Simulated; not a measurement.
## V_O (site 1) (+2) in a 96-atom cell of HfO2 (P2_1/c)

How does the lattice of HfO2 (P2_1/c) respond to V_O (site 1) at charge +2, and which states lie at the filling edge? The model is a cell of 96 host atoms with 1 O taken out.

Program: an electronic-structure code. Level of theory: plane-wave PAW DFT, r2SCAN; relaxation and single points of a defect supercell at fixed charge in a uniform background. Results are calculated unless marked as measured.

**1. Starting point**

The cell holds 95 atoms: 32 Hf and 63 O. Cell: a = 10.229 Å, b = 10.363 Å, c = 10.593 Å, α = 90.0°, β = 99.5°, γ = 90.0°. It derives from HfO2 (space group P2_1/c). Nearest the centre at fractional (0.535, 0.583, 0.422): Hf73 at 2.04 Å, Hf2 at 2.05 Å, Hf87 at 2.14 Å, O90 at 2.53 Å, O22 at 2.57 Å, O92 at 2.79 Å, O81 at 2.79 Å, O11 at 2.83 Å. The cell carries charge +2.

The host's dielectric constants go in as inputs: principal values (4.69, 5.07, 5.10) for the electrons alone, principal values (14.94, 18.84, 20.97) with the ions, from a response run on this crystal (DFPT, PBEsol) at that run's own cell.

The cell's shortest repeat is 10.2 Å.

**2. Relaxing the atoms, r2SCAN**

Each atom starts 0.05 Å or so off its site in a random direction. Forces are taken at one point at (¼, ¼, ¼). The cell holds 2 electrons fewer than the neutral one, with a uniform background that keeps it neutral on the whole.

qp2.relax/input.yaml

```yaml
crystal:
  lattice:
    - [10.2294522, 0.0, 0.00878038]
    - [0.0, 10.36262891, 0.0]
    - [-1.75043947, 0.0, 10.44767384]
  atoms:
    - { symbol: Hf, position: [0.13808868, 0.22908634, 0.35413073] }
    - { symbol: Hf, position: [0.36191132, 0.47908634, 0.39586927] }
    - { symbol: Hf, position: [0.36191132, 0.27091366, 0.14586927] }
[... 1 atom line left out ...]
    - { symbol: O, position: [0.22399851, 0.37118579, 0.48921099] }
[... 2 atom lines left out ...]
    - { symbol: O, position: [0.22399851, 0.37881421, 0.23921099] }
[... 1 atom line left out ...]
    - { symbol: O, position: [0.46502867, 0.41673775, 0.07786842] }
    - { symbol: O, position: [0.46502867, 0.33326225, 0.32786842] }
[... 3 atom lines left out ...]
    - { symbol: Hf, position: [0.36191132, 0.27091366, 0.64586927] }
[... 6 atom lines left out ...]
    - { symbol: O, position: [0.46502867, 0.41673775, 0.57786842] }
[... 2 atom lines left out ...]
    - { symbol: Hf, position: [0.13808868, 0.72908634, 0.35413073] }
    - { symbol: Hf, position: [0.36191132, 0.97908634, 0.39586927] }
    - { symbol: Hf, position: [0.36191132, 0.77091366, 0.14586927] }
    - { symbol: Hf, position: [0.13808868, 0.52091366, 0.10413073] }
    - { symbol: O, position: [0.22399851, 0.87118579, 0.48921099] }
    - { symbol: O, position: [0.27600149, 0.62118579, 0.26078901] }
    - { symbol: O, position: [0.27600149, 0.62881421, 0.01078901] }
    - { symbol: O, position: [0.22399851, 0.87881421, 0.23921099] }
[... 1 atom line left out ...]
    - { symbol: O, position: [0.46502867, 0.91673775, 0.07786842] }
    - { symbol: O, position: [0.46502867, 0.83326225, 0.32786842] }
[... 3 atom lines left out ...]
    - { symbol: Hf, position: [0.36191132, 0.77091366, 0.64586927] }
    - { symbol: Hf, position: [0.13808868, 0.52091366, 0.60413073] }
[... 1 atom line left out ...]
    - { symbol: O, position: [0.27600149, 0.62118579, 0.76078901] }
    - { symbol: O, position: [0.27600149, 0.62881421, 0.51078901] }
[... 2 atom lines left out ...]
    - { symbol: O, position: [0.46502867, 0.91673775, 0.57786842] }
[... 2 atom lines left out ...]
    - { symbol: Hf, position: [0.63808868, 0.22908634, 0.35413073] }
    - { symbol: Hf, position: [0.86191132, 0.47908634, 0.39586927] }
[... 2 atom lines left out ...]
    - { symbol: O, position: [0.72399851, 0.37118579, 0.48921099] }
[... 2 atom lines left out ...]
    - { symbol: O, position: [0.72399851, 0.37881421, 0.23921099] }
[... 6 atom lines left out ...]
    - { symbol: Hf, position: [0.86191132, 0.27091366, 0.64586927] }
    - { symbol: Hf, position: [0.63808868, 0.02091366, 0.60413073] }
[... 3 atom lines left out ...]
    - { symbol: O, position: [0.72399851, 0.37881421, 0.73921099] }
    - { symbol: O, position: [0.53497133, 0.16673775, 0.67213158] }
    - { symbol: O, position: [0.96502867, 0.41673775, 0.57786842] }
[... 2 atom lines left out ...]
    - { symbol: Hf, position: [0.63808868, 0.72908634, 0.35413073] }
[... 2 atom lines left out ...]
    - { symbol: Hf, position: [0.63808868, 0.52091366, 0.10413073] }
    - { symbol: O, position: [0.72399851, 0.87118579, 0.48921099] }
    - { symbol: O, position: [0.77600149, 0.62118579, 0.26078901] }
[... 1 atom line left out ...]
    - { symbol: O, position: [0.72399851, 0.87881421, 0.23921099] }
    - { symbol: O, position: [0.53497133, 0.66673775, 0.17213158] }
[... 2 atom lines left out ...]
    - { symbol: Hf, position: [0.63808868, 0.72908634, 0.85413073] }
[... 1 atom line left out ...]
    - { symbol: Hf, position: [0.86191132, 0.77091366, 0.64586927] }
    - { symbol: Hf, position: [0.63808868, 0.52091366, 0.60413073] }
[... 1 atom line left out ...]
    - { symbol: O, position: [0.77600149, 0.62118579, 0.76078901] }
    - { symbol: O, position: [0.77600149, 0.62881421, 0.51078901] }
    - { symbol: O, position: [0.72399851, 0.87881421, 0.73921099] }
    - { symbol: O, position: [0.53497133, 0.66673775, 0.67213158] }
[... 2 atom lines left out ...]
    - { symbol: O, position: [0.53497133, 0.58326225, 0.92213158] }
  host:
    repeats: [2, 2, 2]
    atoms:
      - { symbol: Hf, position: [0.27617736, 0.45817268, 0.70826145] }
      - { symbol: Hf, position: [0.72382264, 0.95817268, 0.79173855] }
      # ... 10 more atoms of the perfect host
total_charge: 2
basis:
  ecutwfc: 500
  xc_grid: 2
hamiltonian:
  xc: r2scan
  pseudopotentials: { kind: paw, paw: { folder: soft_1 } }
kpoints:
  mp_grid: { grid: [1, 1, 1], shift: [0.25, 0.25, 0.25] }
scf:
  occupations: { method: fixed }
  max_iter: 80
output:
  forces: true
  charged_corrections:
    epsilon: [[5.04, 0.0, 0.14], [0.0, 5.07, 0.0], [0.14, 0.0, 4.75]]
    static_epsilon: [[20.65, 0.0, 1.35], [0.0, 18.84, 0.0], [1.35, 0.0, 15.26]]
    defect_position: [0.534971, 0.583262, 0.422132]
relax:
  f_tol: 0.02
  max_steps: 80
  random_displacement: { amplitude: 0.05, seed: 2975 }
checkpoint:
  write: "../qp2.relax.run"
  compress: false
  write_wavefunctions: true
  write_every: 100000
```

Launch:

```console
dft run input.yaml --threads 10 --pin off --max-ram 37683MiB --backend cuda --events-out ev --progress --plain --runs-dir out
```

Numbers of over 12 decimals in the logs are rounded to 6 here.

The log of the run:

```text
[... repeated set-up lines and file paths are left out, and long positions are rounded to six places ...]
Engine: dft, x86_64-unknown-linux-gnu
Pseudopotentials: kind: paw
Pseudopotential: Hf, paw, valence charge 26, recommended cutoff 500 eV (meta_gga), soft_1/Hf.paw
Pseudopotential: O, paw, valence charge 6, recommended cutoff 500 eV (meta_gga), soft_1/O.paw
Functional definition: r2SCAN
  parameter k0 = 0.174
  parameter k1 = 0.065
  parameter a1 = 4.9479
  exchange = r2scan_x(k0 = k0, k1 = k1, a1 = a1)
  correlation = r2scan_c
device memory: the entry about to start is reckoned to put 7.3 GiB on a device that reports 78.6 GiB free
GPU FFT provider: cuFFT
GPU libraries: cuBLAS 13.8.2, cuFFT 12.4.0, cuSOLVER 12.3.4
Crystal: 95 atoms, lattice volume = 1107.655 Å³
Basis set: ecut = 500 eV, 28081 PW (Γ), exchange–correlation on 150×160×160 points (8 copies of the dense FFT grid, shifted against one another)
Bands: 725, of which v1, the nominal top of the filled ones, is band 604 counted from 1 (603 counted from 0)
Symmetry: 1 space group operations
k-points: 1
Non-local potential: Hf, projectors of the file, l = 0: 3, l = 1: 2, l = 2: 2, l = 3: 3
Non-local potential: O, projectors of the file, l = 0: 2, l = 1: 2, l = 2: 1
PAW form: soft (Blöchl's): semilocal exchange-correlation on the pseudo side does not see the compensation charge
PAW frozen core: Hf, regenerated for the run's functional (the file was generated under x = pbe(κ = 0.804, μ = 0.219515), c = pbe(β = 0.066725))
PAW frozen core: O, regenerated for the run's functional (the file was generated under x = pbe(κ = 0.804, μ = 0.219515), c = pbe(β = 0.066725))
PAW one-centre angular grid: Hf, 974 points (default); XC on 224 Gauss nodes
PAW one-centre angular grid: O, 302 points (default); XC on 160 Gauss nodes
Initial density: superposition of atomic densities (chi_scale 0.1, normalization cell, long waves kept (reshape's long-wave potential 0.29 eV rms))
Initial wavefunctions: pseudopotential atomic-orbital guess
GPU buffer pool allocated for 480000 grid points (all kernels)
GPU transforms: local potential: pruned to the plane-wave sphere, on 75×75×80; band sums: pruned to the plane-wave sphere, on 75×80×80
Functional: x = r2scan, c = r2scan; τ floored in thin density (d = 2e-4 eV/Å³)
SCF iter   1: F=—  HF=-539540.308635 eV  |F-HF|=—  |Δ(HF+E_count)|=         —  Δρ=9.56e-2  dr2=8.24e1  dr2_τ=5.12e0  ethr=3.10e-3  ⟨swp⟩=5.0  Hψ=1949  notcnv=0  defer=116
preconditioner: auto → Resta (q_TF=auto, 2.768 Å⁻¹)  ε∞=4.5  [insulator: Δε(μ)=1.478 eV  Ē_g=20.161 eV  n_scr=410 (ndim 8)  ℏωp=37.7 eV  f_vac=0.011  ε∞_Penn≈4.5]
SCF iter   2: F=—  HF=-539526.774979 eV  |F-HF|=—  |Δ(HF+E_count)|=    1.35e1  Δρ=4.65e-2  dr2=2.21e1  dr2_τ=1.47e0  ethr=3.10e-3  ⟨swp⟩=3.0  Hψ=1417  notcnv=0  defer=117
SCF iter   3: F=—  HF=-539524.794061 eV  |F-HF|=—  |Δ(HF+E_count)|=    1.98e0  Δρ=2.40e-2  dr2=5.74e0  dr2_τ=6.00e-1  ethr=1.83e-3  ⟨swp⟩=3.0  Hψ=1090  notcnv=0  defer=119
SCF iter   4: F=—  HF=-539523.331144 eV  |F-HF|=—  |Δ(HF+E_count)|=    1.46e0  Δρ=8.17e-3  dr2=5.28e-1  dr2_τ=3.73e-2  ethr=4.75e-4  ⟨swp⟩=3.0  Hψ=1220  notcnv=0  defer=119
SCF iter   5: F=—  HF=-539523.558454 eV  |F-HF|=—  |Δ(HF+E_count)|=   2.27e-1  Δρ=4.05e-3  dr2=1.72e-1  dr2_τ=2.32e-2  ethr=4.37e-5  ⟨swp⟩=2.0  Hψ=1284  notcnv=0  defer=119
SCF iter   6: F=—  HF=-539523.520398 eV  |F-HF|=—  |Δ(HF+E_count)|=   3.81e-2  Δρ=7.87e-4  dr2=8.19e-3  dr2_τ=6.41e-4  ethr=1.43e-5  ⟨swp⟩=3.0  Hψ=1216  notcnv=0  defer=119
SCF iter   7: F=—  HF=-539523.528585 eV  |F-HF|=—  |Δ(HF+E_count)|=   8.19e-3  Δρ=5.88e-4  dr2=3.31e-3  dr2_τ=3.36e-4  ethr=6.78e-7  ⟨swp⟩=2.0  Hψ=1215  notcnv=0  defer=119
SCF iter   8: F=—  HF=-539523.528481 eV  |F-HF|=—  |Δ(HF+E_count)|=   1.04e-4  Δρ=2.65e-4  dr2=6.91e-4  dr2_τ=7.44e-5  ethr=2.74e-7  ⟨swp⟩=3.0  Hψ=1216  notcnv=0  defer=119
SCF iter   9: F=—  HF=-539523.528026 eV  |F-HF|=—  |Δ(HF+E_count)|=   4.56e-4  Δρ=7.92e-5  dr2=5.43e-5  dr2_τ=6.33e-6  ethr=5.72e-8  ⟨swp⟩=3.0  Hψ=1235  notcnv=0  defer=119
SCF iter  10: F=—  HF=-539523.528053 eV  |F-HF|=—  |Δ(HF+E_count)|=   2.73e-5  Δρ=4.63e-5  dr2=2.01e-5  dr2_τ=2.59e-6  ethr=8.28e-10  ⟨swp⟩=5.0  Hψ=2750  notcnv=0
SCF iter  11: F=-539523.528050 eV  HF=-539523.528051 eV  |F-HF|=2.59e-7  |Δ(HF+E_count)|=   2.30e-6  Δρ=1.16e-5  dr2=1.11e-6  dr2_τ=1.09e-7  ethr=8.28e-10  ⟨swp⟩=4.0  Hψ=2425  notcnv=0
SCF 1 converged in 11 iterations: F = -539523.528050 eV  dr2 = 1.11e-6
  greatest PAW one-centre occupation: 0.999 electrons in one spin orbital (limit 2), on the Hf atom at site 75 (counted from 0), in its partial waves of l = 3
relax step   1: F+E_penalty+E_count = -539523.52805039 eV  Δ(F+E_penalty+E_count) = +0.000e0 eV  max|allowed force component| = 3.621e0 eV/Å  Δτ_max = 0.0000 Å  (11 SCF iters, dr2 threshold 1.00e-5 eV, accepted)
[... the SCF cycles and remarks between the steps are left out from here to the last step ...]
relax step   2: F+E_penalty+E_count = -539527.14836174 eV  Δ(F+E_penalty+E_count) = -3.620e0 eV  max|allowed force component| = 9.903e-1 eV/Å  Δτ_max = 0.1948 Å  (8 SCF iters, dr2 threshold 1.00e-4 eV, accepted)
relax step   3: F+E_penalty+E_count = -539527.87544620 eV  Δ(F+E_penalty+E_count) = -7.271e-1 eV  max|allowed force component| = 2.222e-1 eV/Å  Δτ_max = 0.2000 Å  (7 SCF iters, dr2 threshold 6.13e-5 eV, accepted)
relax step   4: F+E_penalty+E_count = -539527.90974024 eV  Δ(F+E_penalty+E_count) = -3.429e-2 eV  max|allowed force component| = 2.577e-2 eV/Å  Δτ_max = 0.0535 Å  (7 SCF iters, dr2 threshold 3.09e-6 eV, accepted)
SCF iter   1: F=—  HF=-539527.900915 eV  |F-HF|=—  |Δ(HF+E_count)|=         —  Δρ=4.62e-4  dr2=1.39e-3  dr2_τ=1.80e-2  ethr=8.25e-7  ⟨swp⟩=4.0  Hψ=1692  notcnv=0  defer=119
SCF iter   2: F=—  HF=-539527.903243 eV  |F-HF|=—  |Δ(HF+E_count)|=   2.33e-3  Δρ=2.28e-4  dr2=3.09e-4  dr2_τ=3.03e-5  ethr=1.15e-7  ⟨swp⟩=2.0  Hψ=1411  notcnv=0  defer=119
SCF iter   3: F=—  HF=-539527.903273 eV  |F-HF|=—  |Δ(HF+E_count)|=   3.03e-5  Δρ=6.94e-5  dr2=2.62e-5  dr2_τ=3.47e-6  ethr=2.56e-8  ⟨swp⟩=2.0  Hψ=1209  notcnv=0  defer=119
SCF iter   4: F=—  HF=-539527.910093 eV  |F-HF|=—  |Δ(HF+E_count)|=   6.82e-3  Δρ=2.69e-5  dr2=5.90e-6  dr2_τ=7.83e-7  ethr=2.17e-9  ⟨swp⟩=2.0  Hψ=1211  notcnv=0  defer=117
SCF iter   5: F=—  HF=-539527.910091 eV  |F-HF|=—  |Δ(HF+E_count)|=   1.97e-6  Δρ=8.08e-6  dr2=6.18e-7  dr2_τ=9.22e-8  ethr=4.88e-10  ⟨swp⟩=3.0  Hψ=1430  notcnv=0  defer=117
SCF iter   6: F=—  HF=-539527.910091 eV  |F-HF|=—  |Δ(HF+E_count)|=   2.59e-7  Δρ=4.92e-6  dr2=1.89e-7  dr2_τ=1.39e-8  ethr=8.28e-12  ⟨swp⟩=5.0  Hψ=2764  notcnv=0
SCF iter   7: F=-539527.910091 eV  HF=-539527.910091 eV  |F-HF|=2.37e-8  |Δ(HF+E_count)|=   7.63e-8  Δρ=2.77e-6  dr2=6.30e-8  dr2_τ=8.53e-9  ethr=8.28e-12  ⟨swp⟩=4.0  Hψ=2540  notcnv=0
SCF 5 converged in 7 iterations: F = -539527.910091 eV  dr2 = 6.30e-8
relax step   5: F+E_penalty+E_count = -539527.91009080 eV  Δ(F+E_penalty+E_count) = -3.506e-4 eV  max|allowed force component| = 1.580e-2 eV/Å  Δτ_max = 0.0056 Å  (7 SCF iters, accepted)
NSCF: frozen V_eff on 1 k-points
the band table was solved once a step of the walk had ended and its energy, with any forces and stress, was formed, with the checks that follow a solve (3024 applications of the Hamiltonian). They found nothing against the state; [...]
iter 1 solved again at ethr=5.23e-12 eV; its pass at ethr=3.10e-3 eV (dr2=6.32e-8 eV) is discarded
SCF iter   1: F=—  HF=-539527.910091 eV  |F-HF|=—  |Δ(HF+E_count)|=         —  Δρ=2.76e-6  dr2=6.30e-8  dr2_τ=8.53e-9  ethr=5.23e-12  ⟨swp⟩=2.0  Hψ=2616  notcnv=0
SCF iter   2: F=-539527.910091 eV  HF=-539527.910091 eV  |F-HF|=4.19e-9  |Δ(HF+E_count)|=    0.00e0  Δρ=1.04e-6  dr2=1.20e-8  dr2_τ=1.29e-9  ethr=5.21e-12  ⟨swp⟩=4.0  Hψ=2156  notcnv=0
SCF 6 converged in 2 iterations: F = -539527.910091 eV  dr2 = 1.20e-8
NSCF: frozen V_eff on 1 k-points
the band table was solved once a step of the walk had ended and its energy, with any forces and stress, was formed, with the checks that follow a solve (2266 applications of the Hamiltonian). They found nothing against the state; [...]
SCF converged after 2 iterations
Free energy (F): -539527.910091 eV
Harris-Foulkes:  -539527.910091 eV  (|F-HF|=4.19e-9)
Internal energy: -539527.910091 eV  (E = F + TS)
E sigma→0 (E₀):  -539527.910091 eV
Fermi energy:    12.447314 eV
--- Per-component energies (eV) ---
  E_band       = -2375.169256
  E_kinetic    = 23649.883149
  E_local      = -237869.356758  (includes V_loc(G=0)·N_el)
  E_nonlocal   = 5212.373042
  E_hartree    = 113098.986229
  E_xc         = -12538.640509
  E_vxc        = -15413.300034  (∫ρ·V_xc dr)
  E_paw        = -257527.905914  (= ΣΔE_a)
  E_vpaw       = -5005.348568  (= ΣTr[D̂ρ^β])
  E_aug_tail   = 0.019797  (compensation charges beyond the density's cutoff)
  E_vtau       = 852.589292  (kinetic-family band-sum trace: ∫τ·v_τ [+ j·A + Jᵃ·Aᵃ] dr)
  E_ewald      = -173561.546566
  E_core_change = 8.277441  (= ΣΔE_core)
  E_smearing   = -0.000000  (= −TS)
  E_closure    = 0.000000  (closes the sum)
  E_deformation_potential = 44.201071  (in the stress; not in F)
  Σ components = -539527.910091   (vs F -539527.910091, Δ=0.00e0)
--- Forces (eV/Å), atoms counted from 1 ---
  atom   1  Hf     0.00082548     0.00261957    -0.00044020
  atom   2  Hf     0.00567086     0.00717686    -0.00510020
  [... 8 atoms left out ...]
  atom  11  O     -0.00186350     0.00345949    -0.00593417
  [... 10 atoms left out ...]
  atom  22  O     -0.00059078    -0.00214513    -0.00161482
  [... 7 atoms left out ...]
  atom  30  O      0.00291113    -0.00223739     0.00169450
  [... 4 atoms left out ...]
  atom  35  O      0.00551106    -0.00146981     0.00422618
  [... 37 atoms left out ...]
  atom  73  Hf    -0.00900618     0.00544073    -0.01578303
  [... 7 atoms left out ...]
  atom  81  O      0.00368226     0.00076841     0.00841984
  [... 5 atoms left out ...]
  atom  87  Hf     0.00168199     0.00755974     0.00058812
  [... 2 atoms left out ...]
  atom  90  O     -0.00424700    -0.01384948     0.00006244
  [... 1 atom left out ...]
  atom  92  O      0.00221761    -0.00189567    -0.00229303
  [... 3 atoms left out ...]
  max |Σ_I F_I| component: 1.22e-3 eV/Å
--- Charged-cell corrections in eV (Makov–Payne, q = +2.000 e, ε = [[20.650, 0.000, 1.350], [0.000, 18.840, 0.000], [1.350, 0.000, 15.260]]) ---
  F (periodic)     = -539527.910091  (uncorrected; the corrections below are reported, never added to it)
  E_corr1          = +0.434053  (monopole, q²α_M/2ε̄L, of the cell on which ε is isotropic)
  F Makov-Payne    = -539527.476037  (F + E_corr1; no measured alignment; for a localised charge, not one spread in a band: unchecked)
  no potential alignment in this run, which stands beside a crystal: run the host's input off dft write-host-input, and read the two finished runs by dft place-levels (neither reads a slab, a wire or a sheet, whose cell leaves a vacuum)
--- Band table (eV) ---
  k-point 0: bands = ["-49.6831", "-49.6216", "-49.5830", "-49.5707", [... 717 left out ...] "21.7239", "21.7575", "21.7876", "21.8092"]
--- Relaxed structure (5 steps of the walk, 5 accepted, 0 SCFs on fresh bases) ---
  F+E_penalty+E_count = -539527.91009080 eV   max|allowed force component| = 1.580e-2 eV/Å
  atoms:
    - { symbol: Hf, position: [0.135163, 0.223776, 0.352015] }
    - { symbol: Hf, position: [0.340478, 0.470000, 0.391613] }
    [... 8 atoms left out ...]
    - { symbol: O, position: [0.467285, 0.346920, 0.323572] }
    [... 10 atoms left out ...]
    - { symbol: O, position: [0.465640, 0.424722, 0.563195] }
    [... 7 atoms left out ...]
    - { symbol: O, position: [0.275264, 0.617151, 0.262550] }
    [... 4 atoms left out ...]
    - { symbol: O, position: [0.466581, 0.822981, 0.337060] }
    [... 37 atoms left out ...]
    - { symbol: Hf, position: [0.648877, 0.744938, 0.344785] }
    [... 7 atoms left out ...]
    - { symbol: O, position: [0.530541, 0.649702, 0.192443] }
    [... 5 atoms left out ...]
    - { symbol: Hf, position: [0.644077, 0.511393, 0.617516] }
    [... 2 atoms left out ...]
    - { symbol: O, position: [0.740000, 0.626354, 0.499157] }
    [... 1 atom left out ...]
    - { symbol: O, position: [0.534735, 0.663073, 0.667494] }
    [... 3 atoms left out ...]
```

The job ended after 11 s (1 × NVIDIA H100 80GB HBM3 with 10 threads of AMD EPYC 7R13 (Zen 3), shared host; peak memory 2.8 GiB).

Step by step:

```
step  energy less that of the first step (eV)  largest force component (eV/Å)
   1                                   0.0000                          3.6211
   2                                  -3.6203                          0.9903
   3                                  -4.3474                          0.2222
   4                                  -4.3817                          0.0258
   5                                  -4.3820                          0.0158
```

The atoms that moved most (Å, from the sites as typed, ahead of the random displacement, the mean shift of all atoms taken out):

```
atom      dx      dy      dz  length
 O90  -0.349  -0.026  -0.120   0.370
 O81  -0.082  -0.177   0.214   0.289
 Hf2  -0.213  -0.095  -0.043   0.237
Hf73   0.125   0.164  -0.096   0.227
Hf87   0.036  -0.099   0.141   0.177
 O22   0.031   0.082  -0.152   0.175
 O11   0.029   0.141  -0.043   0.150
 O35  -0.002  -0.107   0.097   0.145
```

The largest force component ends at 0.0158 eV/Å, within the tolerance of 0.02 eV/Å. The energy fell by 4.38 eV, counted from the randomly displaced start.

Neighbours of the ideal centre at the end:

```
atom  distance (Å)
 O90         2.168
Hf73         2.269
 Hf2         2.287
Hf87         2.308
 O22         2.405
 O81         2.522
 O35         2.695
 O11         2.707
 O92         2.728
```

(Part 1 of 2 ends here.)

[Logs are printed without paths, hosts, clocks, repeated set-up lines and the standing remarks that a program may print on its own settings, such as how far it seeks lower states.]

[Hosts, paths, dates, database ids (printed as entryN), source tags and the programs' standing remarks are cut or masked in the printed files.]

[A defect's name tells the site on which it was built; relaxed atoms can leave that site.]

[For some hosts the program warned that the k-mesh of the response run may be too coarse for force constants and the static dielectric constant; such warnings are not shown here.]
